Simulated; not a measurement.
## Pt (Fm-3m): ballistic conductance

Aim: how many channels does Pt (Fm-3m) offer at the Fermi level, and how does that depend on direction?

Calculated with an electronic-structure code; plane-wave DFT, PBE, PAW files; ballistic transport by layer matching (Landauer), zero bias.

### 1. Starting point

Symmetry: Fm-3m, No. 225, cubic system. The conventional cell has a = 3.922 Å, b = 3.922 Å, c = 3.922 Å, α = 90.00°, β = 90.00°, γ = 90.00°. Nearest to Pt lie 12 Pt at 2.77 Å.

### 2. The bulk crystal

A single point of the primitive cell comes first: the pressure and the density of states show where the cell and the Fermi level stand, and the states by energy give velocity sums over the whole Fermi surface.

File input.yaml:

```yaml
crystal:
  lattice:
    - [0.0, 1.9609, 1.9609]
    - [1.9609, 0.0, 1.9609]
    - [1.9609, 1.9609, 0.0]
  atoms:
    - { symbol: Pt, position: [0.0, 0.0, 0.0] }
hamiltonian:
  xc: pbe
scf:
  occupations: { method: fermi_dirac, width: 0.05 }
kpoints:
  mp_grid: { grid: [18, 18, 18] }
output:
  states_by_energy: { minimum_broadening: 0.025 }
  dos: { projected: false, e_range: [-8, 6], de: 0.05 }
  forces: true
  stress: true
```

Command:

```
$ dft run input.yaml --threads 4 --pin off --max-ram 14336MiB --backend cpu --events-out ev --progress --plain --runs-dir out
```

Numbers of over 12 decimals in the logs are rounded to 6 here.

Log:

```text
Engine: dft, aarch64-unknown-linux-gnu
Pseudopotentials: kind: paw
Pseudopotential: Pt, paw, valence charge 18, recommended cutoff 420 eV (normal), Pt.paw
Functional definition: PBE
  parameter kappa = 0.804
  parameter beta = 0.066725
  exchange = pbe_x(kappa = kappa, mu = beta*pi^2/3)
  correlation = pbe_c(beta = beta)
Crystal: 1 atoms, lattice volume = 15.080 Å³
Basis set: ecut = 420 eV, 283 PW (Γ), exchange–correlation on 40×40×40 points (8 copies of the dense FFT grid, shifted against one another)
Bands: 13, of which v1, the nominal top of the filled ones, is band 9 counted from 1 (8 counted from 0)
Symmetry: 48 space group operations
Space group: Fm-3m (ITA 225), of the structure as read, at distance tolerance 2.5e-5 Å
k-points: 195 of 5832
Non-local potential: Pt, projectors of the file, l = 0: 3, l = 1: 2, l = 2: 2, l = 3: 1
PAW form: soft (Blöchl's): semilocal exchange-correlation on the pseudo side does not see the compensation charge
PAW one-centre angular grid: Pt, 590 points (default); XC on 64 Gauss nodes
Initial density: superposition of atomic densities (neutral atoms: chi_scale 0, normalization atom), corrected by the library's trained network
Initial wavefunctions: pseudopotential atomic-orbital guess
Functional: x = pbe(κ = 0.804, μ = 0.219515), c = pbe(β = 0.066725)
SCF iter   1: F=—  HF=-12523.002100 eV  |F-HF|=—  |Δ(HF+E_count)|=         —  Δρ=3.01e-3  dr2=2.05e-4  ethr=1.77e-3  ⟨swp⟩=5.1  Hψ=14103  notcnv=0
preconditioner: auto → none  [metal: Δε(μ)=0.004 eV  Ē_g=14.217 eV  σ=0.050 eV  W_gap=0.02  n_scr=8 (ndim 8)  ℏωp=30.2 eV  f_vac=0.000  D(μ)=2.07/eV (n_scr^D=26)  sad-step TF]
SCF iter   2: F=—  HF=-12523.002433 eV  |F-HF|=—  |Δ(HF+E_count)|=   3.33e-4  Δρ=1.69e-3  dr2=7.45e-5  ethr=1.14e-6  ⟨swp⟩=2.4  Hψ=5640  notcnv=0
SCF iter   3: F=—  HF=-12523.002623 eV  |F-HF|=—  |Δ(HF+E_count)|=   1.90e-4  Δρ=3.45e-4  dr2=1.76e-5  ethr=4.14e-7  ⟨swp⟩=2.0  Hψ=3533  notcnv=0
SCF iter   4: F=—  HF=-12523.002618 eV  |F-HF|=—  |Δ(HF+E_count)|=   5.18e-6  Δρ=1.05e-4  dr2=1.05e-6  ethr=9.78e-8  ⟨swp⟩=2.5  Hψ=3572  notcnv=0
iter 5 did not close the SCF: its close was put off for the readings that it lacked (scf_convergence_deferred on its scf_iter line)
SCF iter   5: F=-12523.002618 eV  HF=-12523.002618 eV  |F-HF|=1.12e-8  |Δ(HF+E_count)|=   3.65e-8  Δρ=2.48e-5  dr2=5.38e-8  ethr=5.83e-9  ⟨swp⟩=2.1  Hψ=3407  notcnv=0
SCF iter   6: F=-12523.002618 eV  HF=-12523.002618 eV  |F-HF|=1.08e-9  |Δ(HF+E_count)|=   6.91e-9  Δρ=3.97e-6  dr2=1.95e-9  ethr=2.99e-10  ⟨swp⟩=2.1  Hψ=8546  notcnv=0
SCF 1 converged in 6 iterations: F = -12523.002618 eV  dr2 = 1.95e-9
  greatest PAW one-centre occupation: 1.000 electrons in one spin orbital (limit 2), on the Pt atom at site 0 (counted from 0), in its partial waves of l = 0
NSCF: frozen V_eff on 8 k-points
SCF converged after 6 iterations
Free energy (F): -12523.002618 eV
Harris-Foulkes:  -12523.002618 eV  (|F-HF|=1.08e-9)
Internal energy: -12522.986067 eV  (E = F + TS)
E sigma→0 (E₀):  -12522.994342 eV
Entropy (-TS):   -0.016551 eV (-16.551 meV/atom)
Fermi energy:    23.408782 eV
--- Per-component energies (eV) ---
  E_band       = -128.335998
  E_kinetic    = 638.383274
  E_local      = -1461.007004  (includes V_loc(G=0)·N_el)
  E_nonlocal   = 199.778581
  E_hartree    = 543.165657
  E_xc         = -262.162400
  E_vxc        = -303.366214  (∫ρ·V_xc dr)
  E_paw        = -9454.003035  (= ΣΔE_a)
  E_vpaw       = -288.457865  (= ΣTr[D̂ρ^β])
  E_aug_tail   = 0.000205  (compensation charges beyond the density's cutoff)
  E_ewald      = -2727.141345
  E_smearing   = -0.016551  (= −TS)
  E_closure    = 0.000000  (closes the sum)
  Σ components = -12523.002618   (vs F -12523.002618, Δ=0.00e0)
--- Forces (eV/Å), atoms counted from 1 ---
  atom   1  Pt    -0.00000000     0.00000000    -0.00000000
  max |Σ_I F_I| component: 3.70e-32 eV/Å
--- Stress (GPa, compression-positive) ---
       10.114398      -0.000000       0.000000
       -0.000000      10.114398       0.000000
        0.000000       0.000000      10.114398
  P = ⅓ Tr σ = 10.1144 GPa (101.144 kbar)
--- Band table (eV; the first three rows and the last of 195) ---
  k-point 0: bands = [... 5 lower, 19.6026, 19.6026, 19.6026, 21.7634, 21.7634, 38.0240, 42.9647, 42.9647]
  k-point 1: bands = [... 5 lower, 19.5465, 19.6526, 19.6526, 21.7352, 21.7352, 38.2170, 42.2979, 43.1538]
  k-point 2: bands = [... 5 lower, 19.4025, 19.7837, 19.7837, 21.6748, 21.6748, 38.7429, 40.9034, 43.7037]
  k-point 194: bands = [... 5 lower, 18.4109, 19.3079, 21.4753, 23.9038, 30.5677, 30.9747, 32.3495, 35.4449]
```

Wall time 83 s (4 threads of Arm Neoverse N1, shared host); peak memory 1 GiB; 5 min of CPU time.

Reading the cycles: dr2 is the Hartree energy of the density residual (eV), the measure of convergence; HF is the Harris–Foulkes estimate of the energy, which meets the free energy F at convergence.

This step gave:

```
free energy             : -12523.0026 eV
energy at zero smearing : -12522.9943 eV
Fermi energy            : 23.41 eV
pressure                : 10.11 GPa
```

The density of states has structure finer than the step of the table below, so its rows give means over 0.5 eV, whole bins alone (the curve runs from -8 to 6 eV). Peaks (eV: height): -6.30: 1.47, -3.40: 2.71, -2.85: 1.47, -1.95: 1.79, -0.05: 2.17.

Cut short of the highest computed levels, where the bands run out. Table of density of states by energy, zero at the Fermi level; means over each step:

| energy (eV) | density of states (states/eV a cell) |
| --- | --- |
| -7.5 | 0.291 |
| -7.0 | 0.715 |
| -6.5 | 1.26 |
| -6.0 | 1.35 |
| -5.5 | 1.04 |
| -5.0 | 1.25 |
| -4.5 | 1.38 |
| -4.0 | 1.65 |
| -3.5 | 2.17 |
| -3.0 | 1.27 |
| -2.5 | 1.17 |
| -2.0 | 1.50 |
| -1.5 | 1.17 |
| -1.0 | 1.09 |
| -0.5 | 1.31 |
| 0.0 | 1.75 |
| 0.5 | 0.533 |
| 1.0 | 0.277 |
| 1.5 | 0.278 |
| 2.0 | 0.278 |
| 2.5 | 0.279 |
| 3.0 | 0.268 |
| 3.5 | 0.260 |
| 4.0 | 0.246 |
| 4.5 | 0.233 |
| 5.0 | 0.220 |
| 5.5 | 0.216 |

The pressure of 10 GPa shows that this functional would expand the cell, by an amount that the stiffness sets; the lattice is kept as given.

### 3. Current along the normal of (100)

The cell is set up so that its first two vectors span the (100) plane. A perfect crystal passes every channel, so the count of right-moving states at the Fermi level is the result. The mesh across the current, 30×30, is finer than the density's, because channels open and close sharply across the zone. Energies from -0.27 to 0.27 eV in steps of 0.036 eV cover the slope of the Fermi function at 300 K, so the program can form a conductance.

System of this step: Pt. It takes space group Fm-3m (No. 225, cubic). Conventional cell: a = 3.922 Å, b = 3.922 Å, c = 3.922 Å, α = 90.00°, β = 90.00°, γ = 90.00°. Nearest to Pt lie 12 Pt at 2.77 Å. built on the (1 0 0) plane.

File input.yaml:

```yaml
crystal:
  lattice:
    - [2.7731313745, 0.0, 0.0]
    - [0.0, 2.7731313745, 0.0]
    - [0.0, 0.0, 3.9218]
  atoms:
    - { symbol: Pt, position: [0.0, 0.0, 0.0] }
    - { symbol: Pt, position: [0.5, 0.5, 0.5] }
hamiltonian:
  xc: pbe
scf:
  occupations: { method: fermi_dirac, width: 0.05 }
kpoints:
  mp_grid: { grid: [14, 14, 10] }
output:
  transmission:
    leads: [[0, 0]]
    kmesh: [30, 30]
    e_range: [-0.27, 0.27]
    de: 0.036
```

Log:

```text
[...]
Crystal: 2 atoms, lattice volume = 30.160 Å³
Basis set: ecut = 420 eV, 585 PW (Γ)
Bands: 22, of which v1, the nominal top of the filled ones, is band 18 counted from 1 (17 counted from 0)
Symmetry: 32 space group operations
[...]
k-points: 216 of 1960
[...]
SCF iter   1: F=—  HF=-25046.013488 eV  |F-HF|=—  |Δ(HF+E_count)|=         —  Δρ=3.23e-3  dr2=4.92e-4  ethr=1.77e-3  ⟨swp⟩=5.1  Hψ=18676  notcnv=0
[...]
SCF iter   6: F=-25046.016229 eV  HF=-25046.016229 eV  |F-HF|=1.06e-10  |Δ(HF+E_count)|=   1.38e-9  Δρ=2.42e-6  dr2=1.35e-9  ethr=2.58e-11  ⟨swp⟩=1.0  Hψ=13383  notcnv=0
SCF 1 converged in 6 iterations: F = -25046.016229 eV  dr2 = 1.35e-9
[...]
transmission: 98 of 952 steps passed
transmission: 196 of 952 steps passed
[...]
transmission: 952 of 952 steps passed
SCF converged after 6 iterations
Free energy (F): -25046.016229 eV
[...]
Internal energy: -25045.988000 eV  (E = F + TS)
E sigma→0 (E₀):  -25046.002114 eV
Entropy (-TS):   -0.028229 eV (-14.115 meV/atom)
Fermi energy:    23.399470 eV
[...]
--- Band table (eV; the first three rows and the last of 216) ---
  k-point 0: bands = [... 14 lower, 21.7633, 21.7655, 23.4087, 23.9011, 23.9011, 25.1758, 32.2973, 34.8042]
  k-point 1: bands = [... 14 lower, 21.6657, 21.7991, 23.3631, 23.7213, 23.7213, 24.4987, 33.1802, 35.1273]
  k-point 2: bands = [... 14 lower, 21.3862, 21.9043, 23.0899, 23.2327, 23.2454, 23.2454, 35.2192, 36.0267]
  k-point 215: bands = [... 14 lower, 21.3931, 21.3931, 23.9032, 23.9032, 30.5378, 30.5378, 31.6893, 31.6893]
--- Transmission ---
  basis      : 69 plane waves across, 7 finite elements along
  points     : 136, standing for a mesh of 30 x 30
  filling    : by the input's occupations and mesh, since the crystals that have channels conduct as metals do. If one of these is a semiconductor, that mesh has misplaced its level
  energies   : 16 from -0.270000 to 0.270000 eV about the Fermi level, 0.036000 eV apart; the leads are filled to 0.000000 eV, and channels, transmission and decay are at 0.018000 eV
  crystal 0  : Pt2, at the sites [0, 0], period 3.9218 Å: whole cells are its period
    offset         : up to 0.0000 Å between an atom of the period and one for which it stands
    filled         : 0.5 meV under the level at which it is neutral
    channels       : 2.081111e0 a spin
    conductance    : 2.1270e15 S/m² at 300 K; may be off by some 0.0 % by where its bands' edges are placed, 3.0 % from the k-mesh, 0.1 % from the distance to neutral
    slowest decay  : 0.0147 /Å at (0.4333, 0.1333)
```

Wall time 2.1 min (4 threads); peak memory 0.38 GiB; 4.3 min of CPU time.

Numbers from this step:

| Item | Value |
| --- | --- |
| free energy | -25046.0162 eV |
| energy at zero smearing | -25046.0021 eV |
| Fermi energy | 23.40 eV |
| cell area | 7.690 Å² |
| ballistic conductance of the lead | 2.13e15 S/m² |
| estimated errors of the lead's conductance | 0, 3, 0.1 % (band edges, k-mesh, distance from neutral) |
| lead conductance per cell | 2.111 G₀ |

Per spin. The open channels, zone mean, lead by energy, zero at the Fermi level:

| energy (eV) | open channels, zone mean, lead |
| --- | --- |
| -0.270 | 2.36 |
| -0.234 | 2.39 |
| -0.198 | 2.43 |
| -0.162 | 2.51 |
| -0.126 | 2.45 |
| -0.090 | 2.4 |
| -0.054 | 2.25 |
| -0.018 | 2.15 |
| 0.018 | 2.08 |
| 0.054 | 1.93 |
| 0.090 | 1.77 |
| 0.126 | 1.62 |
| 0.162 | 1.50 |
| 0.198 | 1.40 |
| 0.234 | 1.37 |
| 0.270 | 1.28 |

Open channels over k1 and k2. At -0.0180 eV from the Fermi level (the log's summary may quote the solved energy on the other side of it).

Ten even steps from '0' (0.00) to '9' (4.00), each cell a mean:
```
862057799888776667788899775026
211264445222229992222254446211
046444444321227772212344444464
677244444443247774234444444277
987244444444377777344444444278
998244444444457775444444444289
994034444444444444444444443049
994023444444444444444444432049
590422354444444444444445322409
474744776444446664444467744747
449977777444447974444477777994
567866776444446664444467766876
490422464444444444444446422409
893022444444444444444444422039
994034444444444444444444443049
997144444444446664444444444179
997244444444477777444444444279
777244444443257775234444444277
157444444432227772223444444475
000353334111339993311143335300
742067789777447774477798776024
994015999999664446699999951049
```
Columns: k1 (b1) from -0.5 to 0.467; rows upwards: k2 (b2) from -0.5 to 0.467.

K parallel (0, 0); listed up to 1.5 Å⁻¹. Im kz of the slowest decaying states against energy, zero at the Fermi level:

| energy (eV) | decay 1 (Å⁻¹) | decay 2 (Å⁻¹) | decay 3 (Å⁻¹) |
| --- | --- | --- | --- |
| -0.270 | 0.542 | 0.757 | - |
| -0.234 | 0.548 | 0.759 | - |
| -0.198 | 0.554 | 0.761 | - |
| -0.162 | 0.560 | 0.762 | - |
| -0.126 | 0.566 | 0.764 | - |
| -0.090 | 0.572 | 0.766 | - |
| -0.054 | 0.578 | 0.768 | - |
| -0.018 | 0.584 | 0.770 | - |
| 0.018 | 0.0702 | 0.589 | 0.772 |
| 0.054 | 0.157 | 0.595 | 0.773 |
| 0.090 | 0.210 | 0.600 | 0.775 |
| 0.126 | 0.251 | 0.606 | 0.777 |
| 0.162 | 0.286 | 0.611 | 0.778 |
| 0.198 | 0.317 | 0.616 | 0.780 |
| 0.234 | 0.344 | 0.621 | 0.782 |
| 0.270 | 0.369 | 0.627 | 0.783 |

The program's largest error estimate for it is 3 %, from the k-mesh.

By hand: G/A = G0 N/A = 7.748×10⁻⁵ S × 2.111 / 7.690×10⁻²⁰ m² = 2.13×10¹⁵ S/m², with N the thermal mean of the channels per spin.

### 4. Current along the normal of (110)

The cell is set up so that its first two vectors span the (110) plane. A perfect crystal passes every channel, so the count of right-moving states at the Fermi level is the result.

This run holds the same structure in another cell (b 2.773 → 3.922 Å, c 3.922 → 2.773 Å).

File input.yaml:

```yaml
crystal:
  lattice:
    - [2.7731313745, 0.0, 0.0]
    - [0.0, 3.9218, 0.0]
    - [0.0, 0.0, 2.7731313745]
  atoms:
    - { symbol: Pt, position: [0.0, 0.0, 0.0] }
    - { symbol: Pt, position: [0.5, 0.5, 0.5] }
hamiltonian:
  xc: pbe
scf:
  occupations: { method: fermi_dirac, width: 0.05 }
kpoints:
  mp_grid: { grid: [14, 10, 14] }
output:
  transmission:
    leads: [[0, 0]]
    kmesh: [30, 22]
    e_range: [-0.27, 0.27]
    de: 0.036
```

Log:

```text
[...]
Crystal: 2 atoms, lattice volume = 30.160 Å³
Basis set: ecut = 420 eV, 585 PW (Γ)
Bands: 22, of which v1, the nominal top of the filled ones, is band 18 counted from 1 (17 counted from 0)
Symmetry: 32 space group operations
[...]
k-points: 216 of 1960
[...]
SCF iter   1: F=—  HF=-25046.013525 eV  |F-HF|=—  |Δ(HF+E_count)|=         —  Δρ=3.23e-3  dr2=4.93e-4  ethr=1.77e-3  ⟨swp⟩=5.2  Hψ=18725  notcnv=0
[...]
SCF iter   6: F=-25046.016229 eV  HF=-25046.016229 eV  |F-HF|=1.38e-10  |Δ(HF+E_count)|=   1.32e-9  Δρ=2.49e-6  dr2=1.42e-9  ethr=2.65e-11  ⟨swp⟩=1.0  Hψ=13285  notcnv=0
SCF 1 converged in 6 iterations: F = -25046.016229 eV  dr2 = 1.42e-9
[...]
transmission: 80 of 768 steps passed
transmission: 156 of 768 steps passed
[...]
transmission: 768 of 768 steps passed
SCF converged after 6 iterations
Free energy (F): -25046.016229 eV
[...]
Internal energy: -25045.988000 eV  (E = F + TS)
E sigma→0 (E₀):  -25046.002114 eV
Entropy (-TS):   -0.028229 eV (-14.115 meV/atom)
Fermi energy:    23.399470 eV
[...]
--- Band table (eV; the first three rows and the last of 216) ---
  k-point 0: bands = [... 14 lower, 21.7633, 21.7655, 23.4087, 23.9011, 23.9011, 25.1758, 32.2973, 34.8042]
  k-point 1: bands = [... 14 lower, 21.6966, 21.7694, 23.0736, 23.2583, 23.8437, 26.1347, 31.9561, 34.6095]
  k-point 2: bands = [... 14 lower, 21.5170, 21.8108, 21.9628, 22.8636, 23.6748, 27.6388, 31.0282, 34.1991]
  k-point 215: bands = [... 14 lower, 21.3931, 21.3931, 23.9032, 23.9032, 30.5378, 30.5378, 31.6893, 31.6893]
--- Transmission ---
  basis      : 93 plane waves across, 4 finite elements along
  points     : 192, standing for a mesh of 30 x 22
[...]
crystal 0  : Pt2, at the sites [0, 0], period 2.7731 Å: whole cells are its period
[...]
filled         : 0.6 meV over the level at which it is neutral
    channels       : 2.898485e0 a spin
[...]
slowest decay  : 0.0228 /Å at (0.3333, 0.5000)
```

Elapsed: 4.5 min, on 4 threads; peak memory 0.38 GiB.

This step gave:

* cell area: 10.88 Å²
* ballistic conductance of the lead: 2.11e15 S/m²
* estimated errors of the lead's conductance: 0, 2.7, 0.1 % (band edges, k-mesh, distance from neutral)
* lead conductance per cell: 2.959 G₀

Per spin. The open channels, zone mean, lead by energy, zero at the Fermi level:

| energy (eV) | open channels, zone mean, lead |
| --- | --- |
| -0.270 | 3.25 |
| -0.234 | 3.32 |
| -0.198 | 3.36 |
| -0.162 | 3.36 |
| -0.126 | 3.30 |
| -0.090 | 3.23 |
| -0.054 | 3.22 |
| -0.018 | 3.05 |
| 0.018 | 2.90 |
| 0.054 | 2.69 |
| 0.090 | 2.51 |
| 0.126 | 2.31 |
| 0.162 | 2.23 |
| 0.198 | 2.05 |
| 0.234 | 1.92 |
| 0.270 | 1.83 |

Open channels over k1 and k2. At -0.0180 eV from the Fermi level (the log's summary may quote the solved energy on the other side of it).

Values, 12 rows by 16 columns, each cell a mean:
```
4.70 4.03 3.33 1.56 1.52 2.60 4.00 4.00 4.00 4.00 3.64 1.82 1.48 2.08 4.00 4.24
4.50 3.30 3.53 2.73 3.46 3.62 3.76 3.66 4.00 3.47 3.77 3.67 2.99 2.90 3.73 3.73
2.00 3.07 3.30 3.95 4.00 3.93 2.75 3.43 3.87 2.77 3.47 4.00 4.00 3.75 2.96 2.68
2.00 2.00 2.87 3.36 3.88 2.84 2.69 3.49 3.61 3.40 2.33 3.52 3.76 3.09 2.40 2.00
2.18 2.01 2.87 3.00 2.70 2.00 2.00 2.34 2.88 2.04 2.00 2.22 2.95 3.00 2.40 2.10
5.09 3.22 3.01 3.00 2.80 2.00 2.00 2.53 3.53 2.07 2.00 2.27 3.00 3.00 3.05 4.16
3.09 2.07 2.87 3.00 2.56 2.00 2.00 2.53 3.29 2.07 2.00 2.15 2.88 3.00 2.40 2.58
2.00 2.00 2.87 3.10 3.48 2.24 2.44 2.78 3.11 2.73 2.10 2.87 3.41 3.00 2.40 2.00
2.00 2.40 2.99 3.76 4.00 3.61 2.53 3.58 3.75 3.16 2.88 3.93 3.96 3.42 2.58 2.25
2.73 3.39 3.62 3.64 3.90 3.90 3.33 3.36 4.00 2.84 3.79 3.96 3.73 3.65 3.43 3.15
5.56 3.70 3.33 1.93 2.11 3.10 4.00 4.00 4.00 4.00 3.82 2.44 1.98 2.24 3.95 4.34
4.00 4.00 2.39 1.42 1.88 2.12 3.56 4.00 4.00 4.00 2.75 2.00 1.67 1.39 3.56 4.00
```
Columns: k1 (b1) from -0.5 to 0.467; rows upwards: k2 (b2) from -0.5 to 0.455.

K parallel (0, 0); listed up to 1.5 Å⁻¹. The Im kz of the slowest decaying states by energy, zero at the Fermi level:

| energy (eV) | decay 1 (Å⁻¹) | decay 2 (Å⁻¹) | decay 3 (Å⁻¹) | decay 4 (Å⁻¹) |
| --- | --- | --- | --- | --- |
| -0.270 | 0.497 | 0.592 | 0.751 | 1.12 |
| -0.234 | 0.497 | 0.598 | 0.752 | 1.12 |
| -0.198 | 0.498 | 0.603 | 0.754 | 1.13 |
| -0.162 | 0.498 | 0.608 | 0.755 | 1.13 |
| -0.126 | 0.498 | 0.613 | 0.757 | 1.13 |
| -0.090 | 0.498 | 0.618 | 0.758 | 1.13 |
| -0.054 | 0.499 | 0.622 | 0.760 | 1.13 |
| -0.018 | 0.499 | 0.627 | 0.761 | 1.14 |
| 0.018 | 0.0387 | 0.499 | 0.631 | 0.762 |
| 0.054 | 0.0864 | 0.499 | 0.636 | 0.764 |
| 0.090 | 0.116 | 0.499 | 0.640 | 0.765 |
| 0.126 | 0.138 | 0.500 | 0.644 | 0.766 |
| 0.162 | 0.158 | 0.500 | 0.648 | 0.767 |
| 0.198 | 0.174 | 0.500 | 0.652 | 0.769 |
| 0.234 | 0.189 | 0.500 | 0.656 | 0.770 |
| 0.270 | 0.203 | 0.500 | 0.660 | 0.771 |

The ballistic conductance of the lead is 2.1e15 S/m², 0.90 % under the 2.1e15 S/m² of the last finished run, within the error estimates, leads' steps apart, of 3 and 2.7 %.

(Continued in part 2 of 3.)

[Logs are printed without paths, hosts, clocks, repeated set-up lines and the standing remarks that a program may print on its own settings, such as how far it seeks lower states.]

[Hosts, paths, dates, database ids (printed as entryN), source tags and the programs' standing remarks are cut or masked in the printed files.]
